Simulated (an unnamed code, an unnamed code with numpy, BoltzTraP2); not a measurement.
# Band extrema and thermoelectric coefficients of RbBr

Aim: where do the bands of RbBr have their extrema, how heavy are electrons and holes, and what Seebeck coefficient follows?

Main program and level: unnamed code; DFT LDA, scalar-relativistic, plane waves, PAW.

This is a report of a sequence of runs, with most program output left out.

## 1. Starting point

Symmetry: Pm-3m, No. 221, cubic system. The conventional cell has a = 4.126 Å, b = 4.126 Å, c = 4.126 Å, α = 90.00°, β = 90.00°, γ = 90.00°. Rb has 8 Br at 3.57 Å nearest. Br has 8 Rb at 3.57 Å nearest. Farther neighbours and most contacts between anions are not listed.

## 2. A first look on a coarse mesh

A coarse mesh with broad smearing shows cheaply whether there is a gap and how far the cell is from rest. The later settings follow from it.

Input file input.yaml:

```yaml
crystal:
  lattice:
    - [4.126077, 0.0, 0.0]
    - [0.0, 4.126077, 0.0]
    - [0.0, 0.0, 4.126077]
  atoms:
    - { symbol: Rb, position: [0.0, 0.0, 0.0] }
    - { symbol: Br, position: [0.5, 0.5, 0.5] }
kpoints:
  mp_grid: { grid: [4, 4, 4] }
hamiltonian:
  xc: lda
scf:
  occupations: { method: gaussian, width: 0.1 }
output:
  forces: true
  stress: true
  eigenvalues: true
```

On the command line:

```
$ dft run input.yaml --threads 2 --pin off --max-ram 5120MiB --backend cpu --events-out ev --progress --plain --runs-dir out
```

It took 0.37 s on 2 threads of Arm Neoverse V2, shared host; peak memory 0.26 GiB; 0.64 s of CPU time.

A gap read on the k-mesh alone can miss the band edges.

This step gave:

* free energy: -5868.0699 eV
* pressure: -1.951 GPa
* energy per atom: -2934.0349 eV
* volume per atom: 35.12 Å³
* VBM k: 0, -0.5, -0.5
* CBM k: 0, 0, 0
* gap on the ground-state mesh: 3.671 eV
* direct gap on the ground-state mesh: 3.829 eV

The cell starts stretched (-2.0 GPa), and the mesh shows a gap of 3.67 eV.

## 3. Relaxing the structure

Band edges move by tens of meV for each per cent of volume, so cell and ions are relaxed before anything is read from the bands.

input.yaml, the sections that differ from step 2:

```yaml
kpoints:
  mp_grid: { grid: [6, 6, 6] }
scf:
  occupations: { method: gaussian, width: 0.02 }
output:
  forces: true
  stress: true
  eigenvalues: true
  write_density: true
  write_potential: true
  elf: true
  volumetric_format: npy
relax:
  adjacent_minimum: "off"
  f_tol: 0.005
  max_steps: 80
  cell: { stress_tol: 0.05 }
# crystal, hamiltonian: as in step 2
```

It took 3.2 s on 2 threads; peak memory 0.3 GiB; 6 s of CPU time.

The steps of the relaxation:

```tsv
step	energy less that of the first step (eV)	largest force component (eV/Å)	pressure (GPa)	volume (Å³)
1	0.0000	0.0000	-1.97	70.24
2	-0.0361	0.0000	-1.28	66.76
3	-0.0532	0.0000	0.48	61.21
4	-0.0548	0.0000	-0.06	62.63
5	-0.0549	0.0000	0.00	62.45
6*	-0.0542	0.0000	0.00	62.45
```

Relaxation steps marked * repeat the geometry before them on a plane-wave basis chosen anew for their cell, so energy and pressure can jump there.

The run keeps the 48 symmetry operations that it works with, so distortions that break them were not tested.

```tsv
conventional cell, symmetrised	before	after	change
a (Å)	4.126	3.968	-3.8 %
b (Å)	4.126	3.968	-3.8 %
c (Å)	4.126	3.968	-3.8 %
volume (Å³/atom)	35.12	31.23	-11.1 %
```

Final coordinates:

```xyz
2
Lattice="3.9675 0.0000 0.0000 0.0000 3.9675 0.0000 0.0000 0.0000 3.9675" Properties=species:S:1:pos:R:3 pbc="T T T"
Rb    0.0000    0.0000    0.0000
Br    1.9838    1.9838    1.9838
```

This step gave:

- free energy: -5868.1273 eV
- pressure: -0.002775 GPa
- energy per atom: -2934.0636 eV
- volume per atom: 31.23 Å³
- gap on the ground-state mesh: 4.112 eV
- direct gap on the ground-state mesh: 4.266 eV

ELF in the ac plane at fractional y = 0.500, with atoms of Br within 0.2 Å of it. It is the smooth field of the valence electrons, not physical close to the nuclei.

Values, 13 rows by 14 columns, each cell a mean:
```
0.01 0.01 0.02 0.04 0.09 0.14 0.17 0.18 0.17 0.13 0.08 0.03 0.01 0.01
0.01 0.02 0.06 0.18 0.35 0.49 0.55 0.56 0.54 0.45 0.30 0.14 0.04 0.02
0.02 0.05 0.22 0.50 0.69 0.78 0.81 0.82 0.81 0.76 0.65 0.42 0.14 0.04
0.04 0.12 0.42 0.70 0.81 0.86 0.86 0.85 0.86 0.85 0.79 0.64 0.31 0.08
0.05 0.19 0.58 0.79 0.87 0.80 0.57 0.44 0.63 0.85 0.85 0.75 0.45 0.13
0.06 0.23 0.64 0.82 0.86 0.56 0.12 0.04 0.19 0.72 0.87 0.79 0.51 0.16
0.06 0.24 0.65 0.83 0.85 0.49 0.06 0.02 0.12 0.67 0.87 0.79 0.52 0.17
0.06 0.21 0.60 0.81 0.87 0.73 0.38 0.24 0.47 0.81 0.86 0.77 0.48 0.15
0.04 0.15 0.49 0.74 0.84 0.87 0.82 0.78 0.84 0.87 0.82 0.69 0.37 0.10
0.03 0.07 0.29 0.57 0.74 0.82 0.84 0.85 0.84 0.80 0.70 0.50 0.19 0.05
0.01 0.03 0.11 0.29 0.50 0.64 0.69 0.71 0.69 0.60 0.45 0.23 0.07 0.02
0.01 0.01 0.03 0.07 0.14 0.22 0.27 0.28 0.26 0.20 0.12 0.05 0.02 0.01
0.00 0.01 0.01 0.02 0.04 0.05 0.06 0.07 0.06 0.05 0.03 0.02 0.01 0.01
```
Columns run along a (4.0 Å), rows up along c (4.0 Å). Atoms in or near the plane, at fractional coordinates: Br at (0.50, 0.50).

Valence density in the ac plane at fractional y = 0.500, with atoms of Br within 0.2 Å of it. It is the smooth field of the valence electrons, not physical close to the nuclei.

Ten even steps from '0' (0.0 e/Å³) to '9' (1.1 e/Å³), each cell a mean:
```
00000000000000
00000011100000
00001233321000
00013578742100
00125999984200
00137953696200
00138941596310
00136987995200
00014799863100
00001344421000
00000111110000
00000000000000
00000000000000
```
Columns run along a (4.0 Å), rows up along c (4.0 Å). Atoms in or near the plane, at fractional coordinates: Br at (0.50, 0.50).

Electrostatic potential energy in the ac plane at fractional y = 0.500, with atoms of Br within 0.2 Å of it. With pseudopotentials it is smooth inside the atoms' cores, unlike the true potential.

Ten even steps from '_' (-70 eV) to '@' (10 eV), each cell a mean:
```
@@@@@@@@@@@@@@@@@@@@@@@@@@@@
@@@@@@@@@@@@@@@@@@@@@@@@@@@@
@@@@@@@@@@@@@@@@@@@@@@@@@@@@
@@@@@@@@@@%%****##%%@@@@@@@@
@@@@@@@@%%==::..::++%%@@@@@@
@@@@@@@@**..______--##@@@@@@
@@@@@@@@**..______::##@@@@@@
@@@@@@@@##--..__..==%%@@@@@@
@@@@@@@@@@##++==++##@@@@@@@@
@@@@@@@@@@@@%%%%@@@@@@@@@@@@
@@@@@@@@@@@@@@@@@@@@@@@@@@@@
@@@@@@@@@@@@@@@@@@@@@@@@@@@@
@@@@@@@@@@@@@@@@@@@@@@@@@@@@
```
Columns run along a (4.0 Å; values clipped at the 3rd and 97th percentile), rows up along c (4.0 Å). Atoms in or near the plane, at fractional coordinates: Br at (0.50, 0.50).

## 4. Relaxation

This relaxation starts from the cell in which the run before ended, with a plane-wave basis chosen for that cell.

input.yaml, the sections that differ from step 3:

```yaml
crystal:
  lattice:
    - [3.9675089043, 0.0, 0.0]
    - [0.0, 3.9675089043, 0.0]
    - [0.0, 0.0, 3.9675089043]
  atoms:
    - { symbol: Rb, position: [0.0, 0.0, 0.0] }
    - { symbol: Br, position: [0.5, 0.5, 0.5] }
output:
  forces: true
  stress: true
  eigenvalues: true
# kpoints, hamiltonian, scf, relax: as in step 3
```

The job ended after 1.1 s (2 threads; peak memory 0.28 GiB; 2 s of CPU time).

Little changed from the start: no atom moved by 0.005 Å and no cell edge by 0.1 %.

Numbers from this step:

```yaml
pressure: -0.002777 GPa
```

## 5. Tighter thresholds

The runs that follow take small differences, which need a base closer to rest than an ordinary relaxation gives.

input.yaml, the sections that differ from step 4:

```yaml
scf:
  occupations: { method: fixed }
relax:
  adjacent_minimum: "off"
  f_tol: 0.001
  max_steps: 60
  cell: { stress_tol: 0.01 }
# crystal, kpoints, hamiltonian, output: as in step 4
```

Elapsed: 1.1 s, on 2 threads; peak memory 0.28 GiB.

Little changed from the start: no atom moved by 0.005 Å and no cell edge by 0.1 %.

Numbers from this step:

| Quantity | Value |
| --- | --- |
| pressure | -0.002774 GPa |

## 6. Band mesh and path

A mesh of 16×16×16 points at fixed density shows where the extrema lie and feeds the interpolation.

input.yaml, the sections that differ from step 5:

```yaml
kpoints:
  mp_grid: { grid: [6, 6, 6] }
  band_path:
    path:
      - [[0.0, 0.0, 0.0], [0.0, 0.5, 0.0], [0.5, 0.5, 0.0], [0.0, 0.0, 0.0], [0.5, 0.5, 0.5], [0.0, 0.5, 0.0]]
      - [[0.5, 0.5, 0.5], [0.5, 0.5, 0.0]]
    npoints: 8
scf:
  occupations: { method: gaussian, width: 0.01 }
  n_extra_bands: 8
output:
  eigenvalues: true
  boltztrap: { nscf_kmesh: [16, 16, 16] }
checkpoint:
  read: start.run
  write: ck
  compress: false
  write_wavefunctions: false
  write_every: 100000
# crystal, hamiltonian: as in step 5
# relax: removed
```

The job ended after 3 s (2 threads; peak memory 0.31 GiB).

Electronic bands along the path, in eV, zero at the Fermi level of the run; v1 is the highest filled band, c1 the lowest empty one:

```tsv
point	v3	v2	v1	c1	c2	c3	c4
Γ	-2.21	-2.21	-2.21	2.06	3.09	3.09	8.08
halfway	-3.37	-2.28	-2.28	3.50	3.60	4.62	7.86
X	-4.19	-2.36	-2.36	4.56	5.32	5.96	6.42
halfway	-3.73	-2.87	-2.21	3.96	4.64	6.47	6.67
M	-3.26	-3.26	-2.06	2.97	4.00	5.81	5.81
halfway	-3.36	-2.85	-2.25	3.97	4.20	5.49	6.70
Γ	-2.21	-2.21	-2.21	2.06	3.09	3.09	8.08
halfway	-3.08	-2.99	-2.99	5.13	5.36	5.36	5.90
R	-3.76	-3.76	-3.76	6.33	6.33	6.33	7.73
halfway	-3.60	-3.14	-2.74	4.63	5.26	5.31	7.09
X	-4.19	-2.36	-2.36	4.56	5.32	5.96	6.42
jump to R	-3.76	-3.76	-3.76	6.33	6.33	6.33	7.73
halfway	-3.51	-3.51	-3.03	4.30	5.86	5.93	5.93
M	-3.26	-3.26	-2.06	2.97	4.00	5.81	5.81
```

The path shows an indirect gap of 4.11 eV (valence top at M, conduction bottom at Γ). The least direct gap is 4.27 eV.

## 7. Effective masses

The curvature is taken from levels at small steps around each extremum, in 13 directions and at two step lengths.

input.yaml, the sections that differ from step 6:

```yaml
kpoints:
  mp_grid: { grid: [6, 6, 6] }
output:
  eigenvalues: true
  eigenstates:
    kpoints:
      - [0.0, 0.0, 0.0]
      - [0.005051589, 0.0, 0.0]
      - [0.0, 0.005051589, 0.0]
      - [0.0, 0.0, 0.005051589]
      - [0.003572013, 0.003572013, 0.0]
      - [0.003572013, -0.003572013, 0.0]
      - [0.003572013, 0.0, 0.003572013]
      - [0.003572013, 0.0, -0.003572013]
      [... 204 more points cut here ...]
# crystal, hamiltonian, scf, checkpoint: as in step 6
```

Elapsed: 3.6 s, on 2 threads; peak memory 0.34 GiB.

Numbers from this step:

```
gap                             : 4.112 eV
least direct gap at the extrema : 4.266 eV
```

Principal masses from central differences at 0.008 and 0.03 1/Å; none where several bands meet, where no mass tensor could be fitted or where the gap at the point is too small for a parabola. Band extrema:

```tsv
band	point	k1	k2	k3	valleys in the zone	degeneracy	E - E_VBM (eV)	direct gap there (eV)	m1 (m_e)	m2 (m_e)	m3 (m_e)	DOS mass of one valley (m_e)	conductivity mass (m_e)	non-parabolicity (1/eV)
conduction	Γ	0	0	0	1	1	4.112	4.266	0.285	0.285	0.285	0.285	0.285	-
conduction	M	0	-0.5	-0.5	3	1	5.025	5.025	0.412	0.5	0.5	0.469	0.467	-
valence	M	0	-0.5	-0.5	3	1	0	5.025	0.405	2.91	2.91	1.51	0.95	-
valence	Γ	0	0	0	1	3	-0.1545	4.266	-	-	-	-	-	-
```

Cartesian directions of the cell. Directional masses, by row:

```tsv
band	point	branch from the edge	offset from the edge (eV)	m along 100 (m_e)	m along 010 (m_e)	m along 001 (m_e)	m along 110 (m_e)	m along 101 (m_e)	m along 011 (m_e)	m along 111 (m_e)
conduction	Γ	1	0	0.285	0.285	0.285	0.285	0.285	0.285	0.285
conduction	M	1	0	0.412	0.5	0.5	0.452	0.452	0.5	0.467
valence	M	1	0	0.404	2.9	2.9	0.712	0.712	2.91	0.951
valence	Γ	1	0	6.79	6.79	6.79	6.85	6.85	6.85	1.58
valence	Γ	2	0	6.79	6.79	6.79	1.14	1.14	1.14	1.58
valence	Γ	3	0	0.316	0.316	0.316	0.412	0.412	0.412	0.459
```

The band alignment (eV, zero at the valence-band maximum):

```tsv
	energy (eV)
conduction Γ	4.11
conduction M	5.03
valence M	0.00
valence Γ	-0.15
valence Γ	-0.15
valence Γ	-0.15
```

The refined gap is 4.112 eV, within a few meV of the value on the ground-state mesh.

## 8. Transport from the interpolated bands

The bands are interpolated by star functions and summed on a fine mesh. With rigid bands and one relaxation time τ, the Seebeck coefficient is free of τ and the conductivities scale with it.

This step: DFT LDA, scalar-relativistic, plane waves, PAW (unnamed code with numpy post-processing).

This step gave:

```yaml
hole_density_of_states_mass_at_300_k: 3.47 m_e, all valleys
electron_density_of_states_mass_at_300_k: 0.291 m_e, all valleys; rough where light
gap_used: 4.112 eV
```

Rigid bands, constant relaxation time; rows that the mesh does not resolve are left out; x, y and z agree. Transport, by row, the first 40 of 47 rows:

```tsv
T (K)	doping (cm^-3, + holes)	mu - E_VBM (eV)	S x (uV/K)	sigma/tau x (1/(Ω m s))	kappa_e/tau x (W/(m K s))	S² sigma/tau x (W/(m K² s))	R_H, B along z (cm³/C)	Lorenz number (1e-8 V²/K²)	conductivity mass (m_e)	minority/majority carriers	mean S with tau ~ 1/DOS (uV/K)
300	-1.00e21	5.065	-18.9	6.13e19	4.67e14	2.20e10	-0.00622	2.54	0.46	1.30e-86	30.8
300	-3.00e20	4.614	-20.9	2.27e19	1.65e14	9.94e9	-0.0208	2.43	0.372	1.70e-78	-8.8
300	-1.00e20	4.368	-41.4	8.68e18	6.14e13	1.49e10	-0.0624	2.36	0.325	6.90e-74	-20.9
300	-3.00e19	4.226	-86.2	2.77e18	1.82e13	2.06e10	-0.208	2.19	0.305	5.50e-71	-58.2
300	-1.00e19	4.158	-152.4	9.46e17	5.70e12	2.20e10	-0.624	2.01	0.298	2.30e-69	-116.3
300	-3.00e18	4.112	-243.9	2.86e17	1.63e12	1.70e10	-2.08	1.9	0.295	4.60e-68	-202
300	-1.00e18	4.079	-334.8	9.56e16	5.34e11	1.07e10	-6.24	1.86	0.295	4.90e-67	-290.6
300	-1.00e17	4.017	-531.4	9.57e15	5.29e10	2.70e9	-62.4	1.84	0.294	5.40e-65	-486.1
300	1.00e17	0.1911	857.3	2.58e15	1.58e10	1.90e9	31.7	2.04	1.09	5.40e-65	791.7
300	1.00e18	0.1316	658.9	2.58e16	1.58e11	1.12e10	3.17	2.04	1.09	5.40e-67	593.3
300	3.00e18	0.1031	564.4	7.75e16	4.75e11	2.47e10	1.06	2.04	1.09	6.00e-68	498.8
300	1.00e19	0.0716	461.1	2.58e17	1.58e12	5.48e10	0.317	2.05	1.09	5.30e-69	395.6
300	3.00e19	0.0422	367.8	7.71e17	4.77e12	1.04e11	0.105	2.06	1.1	5.70e-70	302.5
300	1.00e20	0.0076	268.8	2.54e18	1.61e13	1.84e11	0.0314	2.1	1.11	4.50e-71	203.8
300	3.00e20	-0.03	186.6	7.41e18	4.92e13	2.58e11	0.0102	2.21	1.14	3.50e-72	121.5
300	1.00e21	-0.0868	119.4	2.27e19	1.67e14	3.23e11	0.00287	2.45	1.24	1.20e-73	47
600	-1.00e21	5.046	-38.8	6.11e19	9.91e14	9.22e10	-0.00623	2.7	0.461	2.60e-43	33.4
600	-3.00e20	4.608	-41.9	2.26e19	3.21e14	3.95e10	-0.0208	2.37	0.375	4.10e-39	-17
600	-1.00e20	4.359	-79.6	8.54e18	1.13e14	5.41e10	-0.0626	2.2	0.33	1.50e-36	-44.2
600	-3.00e19	4.207	-149.6	2.71e18	3.25e13	6.07e10	-0.209	2	0.312	9.70e-35	-108.5
600	-1.00e19	4.12	-231.8	9.20e17	1.05e13	4.94e10	-0.625	1.89	0.306	1.50e-33	-186.9
600	-3.00e18	4.047	-330.7	2.78e17	3.08e12	3.04e10	-2.08	1.85	0.304	2.10e-32	-283.9
600	-1.00e18	3.987	-424	9.28e16	1.02e12	1.67e10	-6.25	1.83	0.304	2.00e-31	-376.5
600	-1.00e17	3.867	-621.8	9.28e15	1.02e11	3.59e9	-62.5	1.83	0.304	2.10e-29	-573.9
600	1.00e17	0.4522	988.6	2.09e15	2.60e10	2.04e9	28.5	2.07	1.35	2.10e-29	892.5
600	1.00e18	0.3331	790.2	2.09e16	2.60e11	1.30e10	2.85	2.07	1.35	2.10e-31	694.1
600	3.00e18	0.2763	695.6	6.27e16	7.80e11	3.03e10	0.949	2.07	1.35	2.30e-32	599.5
600	1.00e19	0.2139	592	2.09e17	2.60e12	7.32e10	0.284	2.07	1.35	2.10e-33	495.9
600	3.00e19	0.1567	497.9	6.25e17	7.78e12	1.55e11	0.0946	2.07	1.35	2.30e-34	401.7
600	1.00e20	0.093	396	2.07e18	2.58e13	3.25e11	0.0282	2.07	1.36	2.00e-35	299.7
600	3.00e20	0.0322	306.6	6.10e18	7.57e13	5.73e11	0.00923	2.07	1.39	2.10e-36	209.7
600	1.00e21	-0.0419	218.1	1.92e19	2.35e14	9.15e11	0.0026	2.04	1.46	1.50e-37	120.8
900	-3.00e20	4.598	-63.5	2.23e19	4.71e14	8.99e10	-0.0209	2.35	0.379	9.00e-26	-25.9
900	-1.00e20	4.342	-113.5	8.34e18	1.57e14	1.07e11	-0.0627	2.09	0.338	7.30e-24	-68.4
900	-3.00e19	4.174	-195.2	2.63e18	4.56e13	1.00e11	-0.209	1.93	0.321	2.10e-22	-146.4
900	-1.00e19	4.065	-282.4	8.91e17	1.49e13	7.11e10	-0.627	1.86	0.316	2.60e-21	-231.9
900	-3.00e18	3.963	-383.5	2.69e17	4.43e12	3.95e10	-2.09	1.83	0.315	3.20e-20	-332.1
900	-1.00e18	3.875	-477.3	8.97e16	1.47e12	2.04e10	-6.27	1.82	0.314	3.00e-19	-425.7
900	-1.00e17	3.696	-675.4	8.98e15	1.47e11	4.10e9	-62.7	1.82	0.314	3.10e-17	-623.7
900	1.00e17	0.7465	1057	1.73e15	2.51e10	1.93e9	24.7	1.61	1.63	3.10e-17	969
```

Mean of the diagonal. Seebeck coefficient against p-type doping:

```tsv
p-type doping (cm^-3)	300 K (μV/K)	600 K (μV/K)	900 K (μV/K)
1.0e17	857	989	1057
1.0e18	659	790	859
3.0e18	564	696	764
1.0e19	461	592	660
3.0e19	368	498	566
1.0e20	269	396	463
3.0e20	187	307	370
1.0e21	119	218	272
```

(Continued in part 2 of 2.)

[Launcher and loader lines and one remark on files are left out of these logs.]

[Logs are printed without paths, hosts, clocks, repeated set-up lines and the standing remarks that a program may print on its own settings, such as how far it seeks lower states.]

[Hosts, paths, dates, database ids (printed as entryN), source tags and the programs' standing remarks are cut or masked in the printed files.]
